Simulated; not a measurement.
## Four-layer T-MnO2: surface electronic structure

Wanted: the bands by layer, the work function or ionisation potential, and valence spectra of four-layer T-MnO2.

Main program and level: unnamed code; DFT, LDA+U, plane-wave PAW, default files, scalar-relativistic.

This is a report of a sequence of runs, with most program output left out.

In doubt: warnings of the run leave room for a lower electronic state (steps 3, 4), so energies may not be the lowest and differences between runs may mislead.

## (1) Set-up

Symmetry: P6_3/mmc, No. 194, hexagonal system. Conventional cell: a = 2.855 Å, b = 2.855 Å, c = 10.222 Å, α = 90.00°, β = 90.00°, γ = 120.00°. Nearest to Mn lie 6 O at 1.90 Å. O has 3 Mn at 1.90 Å nearest. Farther neighbours and most contacts between anions are not listed.

As a file:

```cif
data_structure
_symmetry_space_group_name_H-M 'P6_3/mmc'
_symmetry_Int_Tables_number 194
_cell_length_a 2.8550
_cell_length_b 2.8550
_cell_length_c 10.2217
_cell_angle_alpha 90.000
_cell_angle_beta 90.000
_cell_angle_gamma 120.000
_cell_volume 72.15
loop_
_atom_site_label
_atom_site_type_symbol
_atom_site_symmetry_multiplicity
_atom_site_Wyckoff_symbol
_atom_site_fract_x
_atom_site_fract_y
_atom_site_fract_z
_atom_site_occupancy
Mn1 Mn 2 a 0.00000 0.00000 0.50000 1
O1 O 4 f 0.66667 0.33333 0.40686 1
```

## (2) The crystal that the slab is cut from

The crystal itself, as given and without relaxation, is the reference for what the surface changes.

input.yaml reads:

```yaml
crystal:
  lattice:
    - [2.8549554371, 0.0, 0.0]
    - [-1.4274777185, 2.4724639352, 0.0]
    - [0.0, 0.0, 10.2217427273]
  atoms:
    - { symbol: Mn, position: [0.0, 0.0, 0.5], spin: 4.0 }
    - { symbol: Mn, position: [0.0, 0.0, 0.0], spin: 4.0 }
    - { symbol: O, position: [0.6666666667, 0.3333333333, 0.40685645] }
    - { symbol: O, position: [0.6666666667, 0.3333333333, 0.09314355] }
    - { symbol: O, position: [0.3333333333, 0.6666666667, 0.59314355] }
    - { symbol: O, position: [0.3333333333, 0.6666666667, 0.90685645] }
magnetization:
  spin_polarized: true
kpoints:
  mp_grid: { grid: [18, 18, 4] }
scf:
  occupations: { method: fermi_dirac, width: 0.05 }
  n_extra_bands: 12
hamiltonian:
  xc: lda
  pseudopotentials: { kind: paw }
  hubbard:
    projectors: ortho-atomic
    sites: [{ species: Mn, l: d, u_eff: 3.9 }]
output:
  forces: true
  stress: true
  dos:
    projected: true
    de: 0.05
    e_range: [-30, 12]
    nscf_kmesh: { grid: [24, 24, 6] }
```

The run is started by

```bash
dft run input.yaml --threads 4 --pin off --max-ram 14336MiB --backend cpu --events-out ev --progress --plain --runs-dir out
```

Wall time 26 s (4 threads of Arm Neoverse V2, shared host); peak memory 1.1 GiB; 1.7 min of CPU time.

This step gave:

| Quantity | Value |
| --- | --- |
| free energy | -9897.5595 eV |
| Fermi energy | 6.384 eV |
| magnetization | 6.000 μB |
| absolute magnetization | 6.840 μB |
| site moments | 2.747, 2.747, -0.08874, -0.08874, -0.08874, -0.08874 μB |
| symmetry operations | 24 |
| pressure | -2.829 GPa |
| gap on the k-mesh | 1.879 eV |
| zero of energy | valence-band maximum |
| share of occupied states in no projected shell | 0.006 of the occupied states in the window |

The DOS has structure finer than the step of the table below, so its rows give means over 1 eV, whole bins alone (the curve runs from -20.1 to 12.0 eV). Peaks (eV: height): total -16.7: 14.8, -4.4: 9.81, 3.4: 11.3, 3.6: 9.82; O 2p -4.4: 5.06, -2.2: 5.36, -1.2: 5.24, -0.6: 6.53; Mn 3d 3.1: 5.98, 3.4: 10.4, 3.6: 8.42, 4.7: 5.04; O 2s -16.7: 13.3; Mn 4p* 11.6: 1.20.

* holds the states left over by the projection beside any projected weight of its own. The DOS by E, zero at the valence-band maximum; means over each step; values in states/eV/cell:

```tsv
E (eV)	total	O 2p	Mn 3d	O 2s	Mn 4p*	Mn 4s
-19	0.0580	0.00181	8.3e-4	0.0353	4.0e-5	0.0200
-18	1.35	0.0449	0.0185	0.939	0.00779	0.336
-17	5.41	0.0949	0.423	4.68	0.0333	0.165
-16	1.19	0.00231	0.0685	1.10	0.00568	3.6e-4
-15	0	0	0	0	0	0
-14	0	0	0	0	0	0
-13	0	0	0	0	0	0
-12	0	0	0	0	0	0
-11	0	0	0	0	0	0
-10	0	0	0	0	0	0
-9	0	0	0	0	0	0
-8	0	0	0	0	0	0
-7	0.997	0.376	0.585	0.0137	0.00587	0.0164
-6	2.24	0.825	1.36	0.0331	0.0143	0.00942
-5	3.75	1.96	1.65	0.0491	0.0250	0.0712
-4	7.12	3.92	2.91	0.148	0.0687	0.0820
-3	3.49	2.23	1.12	0.0664	0.0350	0.0401
-2	4.97	3.57	1.17	0.110	0.0612	0.0645
-1	5.81	4.77	0.867	0.0774	0.0764	0.0171
0	1.61	1.36	0.223	0.0117	0.0172	0.00215
1	0	0	0	0	0	0
2	1.71	0.864	0.741	0.0823	0.0229	0.00142
3	6.22	1.64	4.46	0.0554	0.0430	0.0168
4	2.46	0.395	2.01	0.0265	0.0197	0.00877
5	3.61	1.16	2.29	0.114	0.0373	0.00332
6	0	0	0	0	0	0
7	0.00662	1.5e-4	0	0.00201	6.3e-4	0.00384
8	0.197	0.00914	3.9e-4	0.0478	0.0339	0.106
9	0.506	0.0287	0.00273	0.0694	0.200	0.205
10	0.899	0.0410	0.00646	0.0606	0.519	0.272
11	1.36	0.0442	0.00674	0.0537	0.951	0.309
```

The spectra weight each projected shell by its atomic cross section (Dirac–Hartree–Slater) and angular factor, for unpolarised light with the analyser at 60° from the beam. Broadening, on top of any smearing of the DOS itself: a Gaussian of 0.6 eV and a Lorentzian of 0.2 eV plus 0.03 times the binding energy (full widths), Fermi edge at 300 K. Curves are cut 10 eV under the photon energy, above any shell that the free atom's threshold puts out of reach, or at the lower edge of the window: 11.2 eV at 21.2 eV, 20.1 eV at 40.8 eV, 20.1 eV at 250 eV, 20.1 eV at 1486.7 eV and 20.1 eV at 5950 eV. Dipole terms alone, which is rough above 3 keV; no background, satellites or final-state effects.

Share of each shell in the spectrum's area (%), by photon energy:

```tsv
shell	21.2 eV	40.8 eV	250 eV	1486.7 eV	5950 eV
Mn 4s	0.0	0.1	0.3	2.2	7.4
Mn 3d	17.3	32.4	51.6	25.2	6.4
O 2s	0.0	6.1	24.3	62.2	82.6
O 2p	82.7	61.5	23.7	10.1	3.3
```

Cross sections used, in Mb an electron:

```tsv
shell	21.2 eV	40.8 eV	250 eV	1486.7 eV	5950 eV
Mn 4s	0.060	0.059	0.0068	3.0e-4	1.5e-5
Mn 3d	1.2	1.7	0.091	2.8e-4	1.1e-6
O 2s	-	0.40	0.059	9.4e-4	1.8e-5
O 2p	2.7	1.6	0.023	6.3e-5	3.1e-7
```

This run is spin-polarised, with a net moment of 6.00 μB a cell.

## (3) Relaxation

System of this step: MnO2. The cell holds 12 atoms: 8 O and 4 Mn. Cell: a = 2.855 Å, b = 2.855 Å, c = 32.237 Å, α = 90.0°, β = 90.0°, γ = 120.0°. It derives from MnO2. How the cell was made: sheets cut from a layered crystal; 4 sheets. Regions: L1, 1 atom (1 O); L2, 1 atom (1 Mn); L3, 1 atom (1 O); mid, 2 atoms (2 O); rest, 7 atoms (4 O and 3 Mn). Vacuum lies along c.

The cut or typed positions aren't at rest, and spectra shift with geometry, so the relaxation comes first. A dispersion term is on, which sets the spacing of the sheets. Its parameters are those fitted for PBE, a rough choice beside LDA, which binds strongly by itself.

input.yaml reads:

```yaml
crystal:
  lattice:
    - [2.854955437, 0.0, 0.0]
    - [-1.427477719, 2.472463935, 0.0]
    - [0.0, 0.0, 32.2367929006]
  atoms:
    - { symbol: O, position: [0.666666667, 0.333333333, 0.767346584] }
    - { symbol: Mn, position: [0.0, 0.0, 0.737812337], spin: 4.0 }
    - { symbol: O, position: [0.333333333, 0.666666667, 0.70827809] }
    - { symbol: O, position: [0.333333333, 0.666666667, 0.608805026] }
    - { symbol: Mn, position: [0.0, 0.0, 0.579270779], spin: 4.0 }
    - { symbol: O, position: [0.666666667, 0.333333333, 0.549736532] }
    - { symbol: O, position: [0.666666667, 0.333333333, 0.450263468] }
    - { symbol: Mn, position: [0.0, 0.0, 0.420729221], spin: 4.0 }
    - { symbol: O, position: [0.333333333, 0.666666667, 0.391194974] }
    - { symbol: O, position: [0.333333333, 0.666666667, 0.29172191] }
    - { symbol: Mn, position: [0.0, 0.0, 0.262187663], spin: 4.0 }
    - { symbol: O, position: [0.666666667, 0.333333333, 0.232653416] }
magnetization:
  spin_polarized: true
kpoints:
  mp_grid: { grid: [12, 12, 1] }
scf:
  occupations: { method: fermi_dirac, width: 0.05 }
  n_extra_bands: 11
hamiltonian:
  xc: lda
  pseudopotentials: { kind: paw }
  dispersion: d3bj
  hubbard:
    projectors: ortho-atomic
    sites: [{ species: Mn, l: d, u_eff: 3.9 }]
output:
  forces: true
  write_potential: true
  volumetric_format: []
relax:
  f_tol: 0.03
  max_steps: 45
```

Run time: 3.5 min. Hardware: 4 threads; peak memory 0.97 GiB; 14 min of CPU time.

The steps of the relaxation:

```tsv
step	energy less that of the first step (eV)	largest force component (eV/Å)
1	0.0000	0.3754
2	-0.0541	0.1843
3	-0.0894	0.0241
4	-0.0894	0.0242
5	-0.1179	0.0490
6	-0.1223	0.0870
7	-0.1297	0.0395
8	-0.1334	0.0063
8	-0.1334	0.0063
```

The run keeps the 12 symmetry operations that it works with, so distortions that break them were not tested.

The atoms that moved most (Å):

```tsv
atom	dx	dy	dz	length
O1	0.000	0.000	-0.801	0.801
O12	0.000	0.000	0.801	0.801
Mn2	0.000	0.000	-0.781	0.781
Mn11	0.000	0.000	0.781	0.781
O10	0.000	0.000	0.761	0.761
O3	0.000	0.000	-0.761	0.761
O4	0.000	0.000	-0.281	0.281
O9	0.000	0.000	0.281	0.281
```

Numbers from this step:

```
free energy               : -19796.5673 eV
Fermi energy              : 1.439 eV
gap by band count         : 1.729 eV
magnetization             : 12.00 μB
absolute magnetization    : 13.57 μB
symmetry operations       : 12
work function, upper face : 7.407 eV
work function, lower face : 7.407 eV
```

Moves this large partly reflect the lattice, which isn't this functional's own: the parent crystal stands at -2.8 GPa.

## (4) Bands by layer

The main run: bands along the zone's path, each state's share in the top and middle regions, the DOS and the planar potential.

input.yaml reads:

```yaml
crystal:
  lattice:
    - [2.8549554369, 3.0e-10, 0.0]
    - [-1.4274777187, 2.4724639349, 0.0]
    - [0.0, 0.0, 32.2367929006]
  atoms:
    - { symbol: O, position: [0.6666666667, 0.3333333333, 0.7424854934] }
    - { symbol: Mn, position: [0.0, 0.0, 0.7135702242], spin: 4.0 }
    - { symbol: O, position: [0.3333333333, 0.6666666667, 0.684683667] }
    - { symbol: O, position: [0.3333333333, 0.6666666667, 0.6000858129] }
    - { symbol: Mn, position: [0.0, 0.0, 0.5712111869], spin: 4.0 }
    - { symbol: O, position: [0.6666666667, 0.3333333333, 0.5423458757] }
    - { symbol: O, position: [0.6666666667, 0.3333333333, 0.4576541243] }
    - { symbol: Mn, position: [0.0, 0.0, 0.4287888131], spin: 4.0 }
    - { symbol: O, position: [0.3333333333, 0.6666666667, 0.3999141871] }
    - { symbol: O, position: [0.3333333333, 0.6666666667, 0.315316333] }
    - { symbol: Mn, position: [0.0, 0.0, 0.2864297758], spin: 4.0 }
    - { symbol: O, position: [0.6666666667, 0.3333333333, 0.2575145066] }
magnetization:
  spin_polarized: true
kpoints:
  mp_grid: { grid: [18, 18, 1] }
scf:
  occupations: { method: fermi_dirac, width: 0.05 }
  n_extra_bands: 11
hamiltonian:
  xc: lda
  pseudopotentials: { kind: paw }
  hubbard:
    projectors: ortho-atomic
    sites: [{ species: Mn, l: d, u_eff: 3.9 }]
output:
  forces: true
  write_potential: true
  volumetric_format: []
  dos:
    projected: true
    de: 0.05
    e_range: [-30, 12]
    method: { smearing: { sigma: 0.15, scheme: gaussian } }
  eigenstates:
    kpoints:
      - [0.33333333, 0.33333333, 0.0]
      - [0.3125, 0.3125, 0.0]
      - [0.29166667, 0.29166667, 0.0]
      - [0.27083333, 0.27083333, 0.0]
      - [0.25, 0.25, 0.0]
      - [0.22916667, 0.22916667, 0.0]
      # [... 30 more points ...]
      - [0.375, 0.25, 0.0]
      - [0.35416667, 0.29166667, 0.0]
    e_range: [-8.0, 4.0]
    unfold:
      supercell_matrix: [[1, 0, 0], [0, 1, 0], [0, 0, 1]]
      layers:
        axis: 3
        edges: [0.133433, 0.357615, 0.399899, 0.600101, 0.642384, 0.866566]
```

Elapsed: 2.2 min, on 4 threads; peak memory 1.4 GiB; 8.3 min of CPU time.

This step gave:

```
free energy                                    : -19795.0976 eV
Fermi energy                                   : 1.435 eV
gap by band count                              : 1.665 eV
zero of energy                                 : Fermi level
share of occupied states in no projected shell : 0.0059 of the occupied states in the window
DOS at the Fermi level                         : 0 states/eV/cell
work function, upper face                      : 7.411 eV
work function, lower face                      : 7.411 eV
```

A(k,E), total, spin up over k along the path and E. Zero: Fermi level.

Values in eV⁻¹, 12 rows by 16 columns, each cell a mean:
```
 3.2  3.1  3.3  3.6  2.3  0.5  0.3  0.3  1.3  3.8  3.7  2.5  1.7  1.7  2.2  3.2
 0.4  0.4  0.4  0.5  0.5  0.4  0.3  0.3  0.4  0.6  0.6  0.3  0.3  0.3  0.3  0.3
 0.4  0.5  0.9  1.6  2.2  2.0  1.4  1.6  2.2  1.6  0.7  0.3  0.3  0.3  0.3  0.3
 1.8  3.4  4.3  5.4  7.1  6.9  7.1  6.8  6.9  6.3  3.9  1.7  0.7  1.0  1.8  1.6
 7.0  4.4  5.3  7.5  6.1  8.4  9.1  9.2  7.5  7.3  8.5  5.3  5.5  6.3  6.5  7.3
 3.4  5.6  5.4  3.6  4.4  2.7  2.4  2.3  3.4  4.6  6.4  9.9  5.8  3.6  2.6  3.0
 4.2  5.1  4.4  2.3  0.8  0.6  0.7  0.7  0.6  0.8  1.1  3.4  8.7  9.2  7.2  4.4
10.5  6.1  2.3  1.1  1.2  3.2  6.2  5.1  1.8  0.8  0.8  3.4  5.1  6.1  8.6 10.9
 5.1  7.6  6.7  5.4  7.2  6.4  3.4  4.5  7.7  7.1  5.7  5.9  6.3  6.4  6.3  4.7
 3.6  3.2  6.0  6.3  2.7  0.9  0.7  0.7  1.1  4.3 10.0  8.8  6.2  3.8  2.6  3.6
 1.3  1.7  4.3  7.2  7.1  4.5  2.9  3.3  5.9  7.4  3.6  2.0  2.3  3.9  3.3  1.4
 8.1  7.4  5.3  4.7  6.5  9.2 10.4 10.2  7.9  4.8  1.9  0.4  0.3  0.5  3.2  7.8
```
Columns: k along the path (Å⁻¹) from 0 to 3.47; rows upwards: E (eV) from -7.7 to 1.29.

A(k,E), total, spin dn over k along the path and E. Zero: Fermi level.

Ten even steps from '_' (0.1 eV⁻¹) to '@' (13.5 eV⁻¹), each cell a mean:
```
____________________....::....______________________________
____________________________________________________________
____________________________________________________________
____________________________________________________________
____________________________________________________________
____________________________________________________________
__________..::::::::............::::::..____________________
______..::::::::::::--**@@%%==::::::::::::....______________
____::--::........==####++**%%**--......::::::::::::::..____
------::______..==++==::::::--======::....::::::::----------
**++--::....::==----____..____::::..--====------------==++**
##**++====++++----..____________--::::--==****##**==--==**##
..::==++++==----..________________----::::::::::--++====::..
____....::::::::..______________....::::::..::::--++**::____
__..::========----::::......::::--======++++++++--..::--..__
--====::::--++****++++========++********==========--..::==--
@@##++++****==--==**%%@@@@@@@@##++--::::::::......--====**@@
==++++++==----------::::::::::::------==::..________..==++==
______________________________________..----::..::--==::..__
__________________________________________..------::..______
____________________________________________________________
____________________________________________________________
```
Columns: k along the path (Å⁻¹) from 0 to 3.47; rows upwards: E (eV) from -7.7 to 1.29.

A(k,E), top over k along the path and E. Zero: Fermi level.

Ten even steps from '_' (0.12 eV⁻¹) to '@' (6.94 eV⁻¹), each cell a mean:
```
::........::::....______..______..::..............__......::
____________________________________..______________________
____________________________________________________________
____________________________________________________________
____________________________________________________________
__________............................______________________
____....::::--====----::----------==--::..__________________
::::....::--========++%%@@@@**++==++++==--::........::::::::
--::::::----::....==##**==++##++--..::==--------====--------
::::------..__..--==--::::::::--==--::::====------------::::
====----::..::==--::__________..::::--====++==--::::::--====
++====--====--::..______________........::==**##**==--==++++
..::--==--::::..__________________..........::--++##**==::..
--==--..........________....________........------==++------
==----====----::::--==========--::::::::--==----::::--**++++
--====------==++****==------==**##**++====--======--::::--::
**++++****++======--==++++++====--==========--------====++**
--------==------::................::--++++--::........::----
________..::--::..______________..::----------::----::..____
________..::::::--::..........::----..______..::::::::..____
::::::::..____..::--==++++++++==--..__________________..::::
::::::::::::::......::::::::::::..::....______________..::::
```
Columns: k along the path (Å⁻¹) from 0 to 3.47; rows upwards: E (eV) from -7.7 to 1.29.

A(k,E), middle over k along the path and E. Zero: Fermi level.

Values in eV⁻¹, 12 rows by 16 columns, each cell a mean:
```
1.7 1.6 1.6 1.8 1.3 0.7 1.0 0.9 1.0 2.0 1.9 1.4 1.1 1.1 1.3 1.6
0.3 0.3 0.3 0.3 0.3 0.3 0.3 0.3 0.3 0.4 0.4 0.3 0.2 0.2 0.2 0.2
0.2 0.3 0.5 0.9 1.2 1.1 0.8 0.9 1.2 0.9 0.4 0.3 0.2 0.2 0.2 0.2
0.9 1.5 2.2 3.0 3.4 3.5 3.9 3.6 3.4 3.2 2.3 1.0 0.5 0.6 0.9 0.8
3.2 2.8 3.3 3.9 3.8 6.2 6.9 6.9 5.3 4.2 4.4 3.2 3.1 3.4 3.3 3.3
3.8 3.9 3.0 2.6 3.9 2.8 1.9 2.0 3.2 3.6 4.3 5.7 4.1 3.1 3.0 3.6
4.2 4.7 4.6 3.3 1.7 0.5 0.5 0.5 1.0 1.8 2.0 3.9 6.4 6.6 5.3 4.4
5.1 3.7 2.9 2.3 1.6 2.2 3.4 3.0 1.6 1.8 2.0 3.5 4.4 5.0 5.7 5.2
4.7 5.4 4.8 5.1 6.3 6.2 5.1 5.5 6.7 6.2 5.5 4.7 4.4 4.3 4.3 4.5
4.5 4.3 5.2 4.7 3.1 2.6 2.4 2.5 2.6 3.7 6.0 4.6 3.2 2.4 3.3 4.5
0.8 1.0 2.1 3.4 3.4 2.2 1.5 1.7 2.9 3.5 2.1 2.3 2.7 3.3 2.2 0.9
3.6 3.3 2.4 2.1 2.9 4.1 4.7 4.5 3.5 2.2 0.9 0.3 0.4 0.4 1.5 3.5
```
Columns: k along the path (Å⁻¹) from 0 to 3.47; rows upwards: E (eV) from -7.7 to 1.29.

(Part 1 of 2 ends here.)

[Logs are printed without paths, hosts, clocks, repeated set-up lines and the standing remarks that a program may print on its own settings, such as how far it seeks lower states.]

[Hosts, paths, dates, database ids (printed as entryN), source tags and the programs' standing remarks are cut or masked in the printed files.]

[Maps of the electrostatic potential energy from the program leave out the sawtooth potential of an applied field or a dipole correction, so their vacuum need not be flat; work functions include it.]
